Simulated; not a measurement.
Computed results, one entry a study.

```cif
data_y2ti2o7
_symmetry_space_group_name_H-M 'Fd-3m:1'
_symmetry_Int_Tables_number 227
_cell_length_a 10.0986
_cell_length_b 10.0986
_cell_length_c 10.0986
_cell_angle_alpha 90.000
_cell_angle_beta 90.000
_cell_angle_gamma 90.000
_cell_volume 1029.87
loop_
_atom_site_label
_atom_site_type_symbol
_atom_site_symmetry_multiplicity
_atom_site_Wyckoff_symbol
_atom_site_fract_x
_atom_site_fract_y
_atom_site_fract_z
_atom_site_occupancy
Y1 Y 16 d 0.12500 0.62500 0.12500 1
Ti1 Ti 16 c 0.12500 0.12500 0.12500 1
O1 O 48 f 0.45455 0.25000 0.25000 1
O2 O 8 b 0.00000 0.00000 0.50000 1
_calc_subject 'Y2Ti2O7 (Fd-3m): band gap by G0W0 on HSE06'
_calc_method 'G0W0 on HSE06, plane waves, PAW (and 1 further level or step)'
_calc_program 'unnamed code'
_calc_settings_of_one_run 'cutoff 420 eV, 2×2×2 k-mesh, default PAW, empty bands 450, screening cutoff 84 eV, screening contour deformation, QP bands (v4, c4), PAW set soft 2'
_calc_cost '2 runs, 40 s in all on 1 × NVIDIA GB200 (shared by 2 runs) with 24 threads of Arm Neoverse V2, shared host (the runs of this entry)'
_calc_notes 'In doubt: masses and optical values from hybrid runs of this build are listed as unsure (in some of the runs), which bears on the screening that GW takes from such a start. Geometry: measured cell, ions relaxed with LDA. Limits: no spin-orbit coupling. No second run with other bands and screening cutoff is shown, so the distance to the basis limit is not known. On another start, G0W0@LDA runs of this series (2×2×2 mesh, soft_2 PAW; not shown as steps) give 4.922 eV with 247 bands and 42 eV, 4.644 eV with 538 bands and 84 eV and 4.644 eV with 1056 bands and 140 eV. The program doubts an edge level of G0W0@LDA with 247 bands (2×2×2, soft_2 PAW). Two runs of this series at another level, not shown as steps, test spin-orbit coupling. LDA+SOC against LDA: 2.793 − 2.797 = −0.004 eV. Mesh, set of files and cutoff are the same, but the valence top lies at another k point, so this need not be the shift of one pair of states. The spin-orbit run sees mesh and listed points alone, so its gap is an upper bound: the coupling can move an edge off these points, and the change over the zone, its sign included where it is small, is not known. The differences hold parts that these runs do not separate: finite bands, cutoffs and mesh, points of the zone that were not corrected, the start of G0W0, spin-orbit coupling missing from it, static nuclei, no electron-hole attraction, and what each experiment reads as the gap. How much each gives is not known from the steps shown.'
_calc_hse06_gap_over_mesh_and_listed_points '4.497 eV, from k = (0.500, 0.000, 0.500) to k = Γ'
_calc_g0w0_hse06_gap_over_all_3_irreducible_mesh_points '5.064 eV, from k = (0.000, -0.500, -0.500) to k = Γ'
_calc_gw_settings '2×2×2 mesh, 450 empty bands, screening to 84 eV'
_calc_known_limits 'finite bands, screening cutoff and k mesh; no spin-orbit coupling in G0W0'
```

```cif
data_crpbo4
_symmetry_space_group_name_H-M 'P2_1/c'
_symmetry_Int_Tables_number 14
_cell_length_a 6.7900
_cell_length_b 7.4300
_cell_length_c 8.7180
_cell_angle_alpha 90.000
_cell_angle_beta 127.099
_cell_angle_gamma 90.000
_cell_volume 350.80
loop_
_atom_site_label
_atom_site_type_symbol
_atom_site_symmetry_multiplicity
_atom_site_Wyckoff_symbol
_atom_site_fract_x
_atom_site_fract_y
_atom_site_fract_z
_atom_site_occupancy
Cr1 Cr 4 e 0.68275 0.16483 0.79874 1
Pb1 Pb 4 e 0.18714 0.13411 0.78424 1
O1 O 4 e 0.64943 0.09455 0.96235 1
O2 O 4 e 0.85494 0.34671 0.87543 1
O3 O 4 e 0.18282 0.51292 0.74548 1
O4 O 4 e 0.40381 0.21054 0.61067 1
_calc_subject 'CrPbO4 (Crocoite): band gap by G0W0 on HSE06'
_calc_method 'G0W0 on HSE06, plane waves, PAW (and 1 further level or step)'
_calc_program 'unnamed code'
_calc_settings_of_one_run 'cutoff 420 eV, 2×2×2 k-mesh, default PAW, empty bands 427, screening cutoff 66 eV, screening contour deformation, QP bands (v4, c4), PAW set soft 2'
_calc_cost '2 runs, 63 s in all on 1 × NVIDIA GB200 (shared by 2 runs) with 24 threads of Arm Neoverse V2, shared host (the runs of this entry)'
_calc_notes 'In doubt: masses and optical values from hybrid runs of this build are listed as unsure (in some of the runs), which bears on the screening that GW takes from such a start. Geometry: measured cell, ions relaxed with LDA. Limits: no spin polarisation; d states lean on the start; no spin-orbit coupling. No second run with other bands and screening cutoff is shown, so the distance to the basis limit is not known. On another start, G0W0@LDA runs of this series (2×2×2 mesh, soft_2 PAW; not shown as steps) give 3.840 eV with 255 bands and 33 eV, 3.560 eV with 531 bands and 66 eV and 3.471 eV with 1022 bands and 110 eV. The program doubts an edge level of G0W0@LDA with 531 bands (2×2×2, soft_2 PAW). G0W0 on other starts in this series, not shown as steps and not all at these settings: 3.560 eV on LDA (2×2×2, soft_2 PAW, 531 bands, 66 eV) and 3.579 eV on r2SCAN (2×2×2, soft_2 PAW, 531 bands, 66 eV). The differences hold parts that these runs do not separate: finite bands, cutoffs and mesh, points of the zone that were not corrected, the start of G0W0, spin-orbit coupling missing from it, static nuclei, no electron-hole attraction, and what each experiment reads as the gap. How much each gives is not known from the steps shown. The runs have no spin polarisation, and the cell holds Cr; whether a magnetic state lies lower is not shown here.'
_calc_hse06_gap_over_mesh_and_listed_points '2.758 eV, from k = (-0.500, 0.000, 0.250) to k = (-0.500, 0.000, 0.000)'
_calc_g0w0_hse06_gap_over_all_8_irreducible_mesh_points '3.843 eV, from k = (-0.500, 0.000, -0.500) to k = (-0.500, 0.000, 0.000)'
_calc_gw_settings '2×2×2 mesh, 427 empty bands, screening to 66 eV'
_calc_known_limits 'finite bands, screening cutoff and k mesh; no spin-orbit coupling in G0W0; no spin polarisation'
```

```cif
data_sn2s3
_symmetry_space_group_name_H-M 'Pnma'
_symmetry_Int_Tables_number 62
_cell_length_a 8.8780
_cell_length_b 3.7510
_cell_length_c 14.0200
_cell_angle_alpha 90.000
_cell_angle_beta 90.000
_cell_angle_gamma 90.000
_cell_volume 466.89
loop_
_atom_site_label
_atom_site_type_symbol
_atom_site_symmetry_multiplicity
_atom_site_Wyckoff_symbol
_atom_site_fract_x
_atom_site_fract_y
_atom_site_fract_z
_atom_site_occupancy
Sn1 Sn 4 c 0.16494 0.25000 0.05195 1
Sn2 Sn 4 c 0.48509 0.75000 0.16936 1
S1 S 4 c 0.98047 0.75000 0.10640 1
S2 S 4 c 0.33879 0.75000 0.99524 1
S3 S 4 c 0.28631 0.25000 0.21246 1
_calc_subject 'Quasiparticle gap of Sn2S3 (Ottemannite)'
_calc_method 'G0W0 on HSE06, plane waves, PAW (and 1 further level or step)'
_calc_program 'unnamed code'
_calc_settings_of_one_run 'cutoff 420 eV, 2×4×2 k-mesh, default PAW, empty bands 420, screening cutoff 54 eV, screening contour deformation, QP bands (v4, c4), PAW set soft 2'
_calc_cost '2 runs, 80 s in all on 1 × NVIDIA GB200 (shared by 2 runs) with 24 threads of Arm Neoverse V2, shared host (the runs of this entry)'
_calc_notes 'In doubt: masses and optical values from hybrid runs of this build are listed as unsure (in some of the runs), which bears on the screening that GW takes from such a start. The cell and positions come from the Crystallography Open Database and are kept as given unless a step says otherwise. Limits: no spin-orbit coupling.'
_calc_hse06_gap_over_mesh_and_listed_points '1.225 eV, from k = (0.100, 0.000, 0.000) to k = (0.000, 0.500, 0.500)'
_calc_g0w0_hse06_gap_over_10_of_12_irreducible_mesh_points '1.547 eV, from k = Γ to k = (0.000, 0.000, -0.500)'
_calc_gw_settings '2×4×2 mesh, 420 empty bands, screening to 54 eV'
_calc_known_limits 'finite bands, screening cutoff and k mesh; no spin-orbit coupling in G0W0'
```

[Paths, hosts, dates, memory and timing lines, banners, echoed tables and standing remarks are left out of the program output.]

[Logs are printed without paths, hosts, clocks, repeated set-up lines and the standing remarks that a program may print on its own settings, such as how far it seeks lower states.]

[Runs of the session that timed out or met a known fault of the program may be left out.]

[Cells called generated may have been cut or substituted from an entry of the Crystallography Open Database or the Materials Project.]

[Hosts, paths, dates, database ids (printed as entryN), source tags and the programs' standing remarks are cut or masked in the printed files.]
